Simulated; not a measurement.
# Na2WO4 (Fd-3m): H_O, q = +2, part 2 of 2

One charge state (+2) of a hydrogen on a lattice site in Na2WO4 (Fd-3m), run in a cell of 56 host atoms with 1 O taken out and 1 H put in.

Plane-wave PAW DFT, PBEsol; relaxation and single points of a defect supercell at fixed charge in a uniform background.

So far: Starting point; Relaxing the atoms, PBEsol.

**3. Levels and charges at this geometry**

Level of this step: plane-wave PAW DFT, PBEsol; single point of a charged defect supercell on the structure relaxed with PBEsol.

The relaxed structure is kept and the sampling changed to a 2×2×2 shifted mesh. This run also reports how far each state near the gap is spread, and the spin density at the nuclei.

The sampling is now a 2×2×2 shifted mesh.

Contents of qp2_M1.point/input.yaml:

```yaml
crystal:
  checkpoint: "../qp2_M1.relax.run"
  host: checkpoint
total_charge: 2
basis:
  ecutwfc: 420
  xc_grid: 2
hamiltonian:
  xc: pbesol
kpoints:
  mp_grid: { grid: [2, 2, 2], shift: [0.5, 0.5, 0.5] }
magnetization:
  spin_polarized: true
  initial_magnetization: 1
  spin_locking: { lock_magnetization: hard }
scf:
  occupations: { method: fermi_dirac, width: 0.01 }
  max_iter: 60
output:
  forces: true
  eigenvalues: true
  charged_corrections:
    epsilon: 2.87
    static_epsilon: 6.09
    defect_position: [0.386712, 0.386712, 0.386712]
  eigenstates: { localisation: true }
  populations: true
  efg: {}
checkpoint:
  read: "../qp2_M1.relax.run"
  write: "../qp2_M1.point.run"
  compress: false
  write_wavefunctions: false
  write_every: 100000
```

On the command line:

```bash
$ dft run input.yaml --threads 4 --pin off --max-ram 7536MiB --backend cpu --events-out ev --progress --plain --runs-dir out
```

Numbers of over 12 decimals in the logs are rounded to 6 here.

Log:

```text
[...]
crystal.checkpoint: the structure is that of <dir>, a `relax` run, at its step 6: its result, under pbesol at a charge of 2 e; 56 atoms read, 0 with a starting moment; crystal.structure_sha256 for this input is
W: output.efg is read without spin–orbit coupling, which moves field gradients at and beside such atoms by some per cent and up to a factor of two; PAW files take it under magnetization.noncollinear and magnetization.spin_orbit
[...]
Crystal: 56 atoms, lattice volume = 755.835 Å³
Basis set: ecut = 420 eV, 14771 PW (Γ), exchange–correlation on 128×128×128 points (8 copies of the dense FFT grid, shifted against one another)
Bands: 277, of which v1, the nominal top of the filled ones, is band 221 counted from 1 (220 counted from 0)
Symmetry: 1 space group operations
[...]
k-points: 4 of 8 (time reversal used)
[...]
Stability of the state it starts from, as read at its close in the collinear treatment: not read negative (Ritz values of 1 − χ₀K, real part plus size of imaginary part, from 0.86 to 0.92, by its mixing steps under no symmetry); [...]
Starting moments: Σ|m| = 1 μB on 56 of 56 sites; this step starts from the density that it was given
[...]
iter 1 solved again at ethr=2.10e-5 eV; its pass at ethr=3.10e-3 eV (dr2=9.24e-2 eV) is discarded
SCF iter   1: F=—  HF=-123117.622572 eV  |F-HF|=—  |Δ(HF+E_count)|=         —  Δρ=3.79e-3 (↑2.99e-5 ↓3.79e-3)  dr2=9.04e-2  dr2_m=2.48e-2  M=1.000 μB ∫|m|=1.207 μB  β_m=0.30  ethr=2.10e-5  ⟨swp⟩=5.0  Hψ=11513  notcnv=0
[...]
spin=Collinear: Kerker preconditioning applied to the charge; magnetization (m = ρ↑ − ρ↓) channel mixes plain (no charge-response kernel on spin).
SCF iter   2: F=—  HF=-123117.617098 eV  |F-HF|=—  |Δ(HF+E_count)|=   5.47e-3  Δρ=1.66e-3 (↑6.81e-4 ↓1.66e-3)  dr2=9.63e-3  dr2_m=6.41e-3  M=1.000 μB ∫|m|=1.202 μB  β_m=0.37  ethr=2.05e-5  ⟨swp⟩=2.0  Hψ=2716  notcnv=0
[...]
SCF iter  20: F=-123117.618581 eV  HF=-123117.618581 eV  |F-HF|=2.34e-9  |Δ(HF+E_count)|=   2.85e-9  Δρ=3.19e-7 (↑3.19e-7 ↓3.04e-7)  dr2=4.44e-9  dr2_m=2.21e-10  M=1.000 μB ∫|m|=1.197 μB  ethr=4.76e-12  ⟨swp⟩=2.0  Hψ=3959  notcnv=0
SCF 1 converged in 20 iterations: F = -123117.618581 eV  dr2 = 4.44e-9
[...]
SCF converged after 20 iterations
[...]
Magnetization: 1.0000 μB (221.0000 up, 220.0000 down)
Absolute magnetization: 1.1972 μB (∫|ρ↑−ρ↓|, with the PAW one-centre terms)
[...]
Per-site moments (μB) at R_I (Å): [(0.000113358, 0.948994), (0.000194739, 0.974669), (0.000123934, 0.973536), [... 53 left out ...]
Free energy (F): -123117.618581 eV
[...]
Internal energy: -123117.602999 eV  (E = F + TS)
E sigma→0 (E₀):  -123117.610790 eV
Entropy (-TS):   -0.015583 eV (-0.278 meV/atom)
Fermi energy:    4.248113 (↑ 6.174883, ↓ 4.248086) eV
[...]
--- Forces (eV/Å), atoms counted from 1 ---
  atom   1  Na     0.00940573     0.01156187     0.00521656
  atom   2  Na    -0.00618885    -0.00912216    -0.01102399
  [... 2 atoms left out ...]
  atom   5  Na    -0.00233056     0.01442297     0.00884312
  [... 3 atoms left out ...]
  atom   9  Na     0.00290078     0.00846722     0.01234747
  [... 14 atoms left out ...]
  atom  24  W     -0.00269561    -0.00047066     0.00046227
  [... 1 atom left out ...]
  atom  26  O     -0.02604152     0.02655771     0.02171812
  [... 7 atoms left out ...]
  atom  34  O      0.02889662     0.02683428    -0.03286607
  [... 7 atoms left out ...]
  atom  42  O      0.00668794    -0.00253715    -0.00346606
  [... 4 atoms left out ...]
  atom  47  O      0.00521508     0.00925262     0.00178819
  [... 4 atoms left out ...]
  atom  52  O     -0.00140405     0.00522060     0.00985270
  atom  53  H      0.00599429    -0.00311139    -0.00216962
  [... 3 atoms left out ...]
  max |Σ_I F_I| component: 1.89e-4 eV/Å
--- PAW observables at the nuclei: V_zz in 10²¹ V/m², potentials from the cell's mean, atoms counted from 1 ---
  atom   1  Na V_zz =    +1.183027   η = 0.4094   by run symmetry: allowed
            electrostatic potential = -979.670603 V   contact ρ = 5876.050099 e/Å³   contact ρ_s (e/Å³): all electrons -0.006337, valence -0.005892
  [... 6 lines on atoms farther from the defect left out ...]
  atom   5  Na V_zz =    +1.181362   η = 0.4117   by run symmetry: allowed
[...]
atom   9  Na V_zz =    +1.183795   η = 0.4097   by run symmetry: allowed
[...]
atom  24  W  V_zz =   +18.365169   η = 0.0066   by run symmetry: allowed
[...]
atom  26  O  V_zz =    +1.342815   η = 0.6413   by run symmetry: allowed
[...]
atom  34  O  V_zz =    +1.345470   η = 0.6476   by run symmetry: allowed
[...]
atom  42  O  V_zz =    +4.905744   η = 0.5141   by run symmetry: allowed
[...]
atom  47  O  V_zz =    +4.889346   η = 0.5205   by run symmetry: allowed
[...]
atom  52  O  V_zz =    +4.891111   η = 0.5184   by run symmetry: allowed
[...]
atom  53  H  V_zz =    +1.085376   η = 0.0007   by run symmetry: allowed
[...]
--- Charged-cell corrections in eV (Makov–Payne, q = +2.000 e, ε = 2.870 of the electrons, 6.090 with the ions) ---
[...]
E_corr1          = +3.125568  (monopole, q²α_M/2εL)
  F Makov-Payne    = n/a  (the rows are of the electrons' constant alone; dft place-levels tells what screens the charge)
[...]
--- Band table (eV; the first three rows and the last of 8) ---
[...]
[... further k-points left out ...]
--- Löwdin populations: 56 sites ---
  site symbol       q [e]    m [muB]
     0     Na      8.2529    -0.0006
     1     Na      8.2544    -0.0010
  [... 2 atoms left out ...]
     4     Na      8.2528    -0.0006
  [... 3 atoms left out ...]
     8     Na      8.2528    -0.0006
  [... 14 atoms left out ...]
    23      W     12.3836    -0.0009
  [... 1 atom left out ...]
    25      O      6.7188     0.0331
  [... 7 atoms left out ...]
    33      O      6.7186     0.0334
  [... 7 atoms left out ...]
    41      O      6.6138     0.0014
  [... 4 atoms left out ...]
    46      O      6.6141     0.0014
  [... 4 atoms left out ...]
    51      O      6.6139     0.0014
    52      H      1.2215     0.0001
  [... 3 atoms left out ...]
  spilling = 0.004393 (of n_electrons = 441.000000)
```

Elapsed: 3.4 min, on 4 threads of Arm Neoverse V1, shared host; peak memory 4.2 GiB; 13 min of CPU time.

Under PBEsol at a 2×2×2 shifted mesh the largest force component on this structure is 0.22 eV/Å, so it isn't at rest in these settings.

States next to the filling edge at the first k-point, on the run's own zero (eigenstates.tsv). The participation number counts the atoms that a state is spread over, of 56; bands count from 0.

```csv
spin,band,energy (eV),occupation,participation,largest share on,share
down,214,4.144,1.00,18.5,O27,0.10
down,215,4.157,1.00,16.4,O28,0.13
down,216,4.158,1.00,23.1,O40,0.11
down,217,4.159,1.00,22.1,O40,0.10
down,218,4.236,0.77,24.6,O54,0.08
down,219,4.236,0.76,24.6,O56,0.07
down,220,4.271,0.09,22.6,O44,0.06
down,221,8.178,0.00,3.7,W24,0.46
down,222,8.180,0.00,3.7,W24,0.46
down,223,9.136,0.00,7.9,W24,0.28
down,224,9.595,0.00,15.8,W19,0.15
up,215,4.086,1.00,18.8,O27,0.10
up,216,4.092,1.00,23.5,O40,0.10
up,217,4.092,1.00,23.6,O40,0.10
up,218,4.167,1.00,25.5,O54,0.08
up,219,4.167,1.00,25.5,O55,0.08
up,220,4.177,1.00,23.4,O32,0.06
up,221,8.177,0.00,3.7,W24,0.46
up,222,8.179,0.00,3.7,W24,0.46
up,223,9.133,0.00,7.9,W24,0.28
up,224,9.582,0.00,17.4,W21,0.13
up,225,9.583,0.00,16.0,W19,0.15
```

Löwdin populations of the atoms near the centre, and their excess over far atoms of the same element, which can also hold differences between inequivalent host sites (the log counts sites from 0):

```csv
atom,distance from the centre (Å),electrons,excess
H53,0.21,1.221,-
W24,1.94,12.384,0.147
Na1,2.57,8.253,-0.002
Na9,2.57,8.253,-0.002
Na5,2.58,8.253,-0.002
O52,2.97,6.614,-0.090
O47,2.97,6.614,-0.089
O42,2.97,6.614,-0.090
```

The largest moments in the atoms' spheres: O44 0.05, O46 0.04, O43 0.04, O50 0.04, O48 0.04, O51 0.04 μB.

Isotropic hyperfine couplings from the contact spin densities (Fermi contact term with core polarisation, no dipolar part), the largest:

```csv
atom,isotope,distance from the centre (Å),contact spin density (e/Å³),A (MHz)
W22,183W,5.07,-0.296,-8.3
W21,183W,5.08,-0.295,-8.2
W23,183W,5.08,-0.292,-8.2
W20,183W,5.78,-0.268,-7.5
W17,183W,3.67,-0.229,-6.4
W18,183W,3.66,-0.228,-6.4
W19,183W,3.67,-0.227,-6.3
Na7,23Na,6.73,-0.00951,-1.7
Na12,23Na,6.72,-0.00950,-1.7
Na2,23Na,6.72,-0.00950,-1.7
```

From the caveats of place-levels on the PBEsol run of this state at a 2×2×2 shifted mesh, each cut to its opening words:

- charge +2 (1 μB): it parts from the run at its places by a charge that spreads by about 2.2 Å along one vector (1.6 Å or more is wide), by its potential at epsilon 2.87, taken [...]
- charge +2 (1 μB): a band-filling correction moves a carrier to the host's band edge, which changes its energy by -0.655 eV
- charge +2 (1 μB): its alignment with the host at atomic sites is doubtful: the mean over the far sites moves by +0.0966 eV from their farther parts to their nearer, more than [...]
- charge +2 (1 μB): the host's ions (past the first shell or, of a walk that freed a part, those that it held) aren't shown at rest: they stand up to 0.203 Å off their sites, 1.20 [...]

**4. Summary of results**

| Quantity | Value |
| --- | --- |
| charge | +2 |
| total moment | 1.00 μB, locked in the input |
| energy gained in the first finished relaxation of this state as set up | 1.25 eV, from the randomly displaced start |
| largest displacement from the ideal sites | 0.21 Å |
| neighbours of H53 | W 1.74, Na 2.71, Na 2.72, Na 2.72, O 2.80, O 2.80, O 2.80 Å |
| move of H53 off its site | 0.21 Å |
| states at the filling edge | filled in part |
| largest moment in an atom's sphere | 0.05 μB on O44; 5 others come within a tenth of that |

What this shows: At charge +2 the cell relaxes by 1.25 eV from its start (a figure that depends in part on that start) in its first finished relaxation; after the last one (PBEsol) atoms stand up to 0.21 Å from the ideal sites. place-levels (PBEsol) holds charge +2 at 1 μB, and puts (+2/+1) at 0.00 eV (with band filling) above the valence top, with a gap of 4.98 eV. The energy fell by 1.254 eV from the randomly displaced start; against the sites as typed, H53 ends farthest off, by 0.21 Å, once the mean shift is taken out. Against a neutral run at the same places, place-levels reads the difference in charge as wide (2.25 Å where it is widest against the cell, wide from 1.58 Å); the carrier so read can be that of either run. Under PBEsol at a 2×2×2 shifted mesh, some levels at the filling edge are filled in part, under a smearing of 0.01 eV. Under PBEsol at a 2×2×2 shifted mesh, the place-levels run that reads this state adds a band-filling term of -0.65 eV, which it does where it finds carriers beyond a band edge of the host. Under PBEsol the spin or a carrier reads as spread out; as far as it is, those hyperfine couplings shrink as the cell grows and aren't those of a centre alone. What this leaves open: PBEsol makes the gap too small and tends to spread out bound carriers; spin–orbit coupling, which can matter with heavy atoms, is left out; force components of up to 0.22 eV/Å remain in a run at the final settings.

[Logs are printed without paths, hosts, clocks, repeated set-up lines and the standing remarks that a program may print on its own settings, such as how far it seeks lower states.]

[Hosts, paths, dates, database ids (printed as entryN), source tags and the programs' standing remarks are cut or masked in the printed files.]

[A defect's name tells the site on which it was built; relaxed atoms can leave that site.]

[For some hosts the program warned that the k-mesh of the response run may be too coarse for force constants and the static dielectric constant; such warnings are not shown here.]
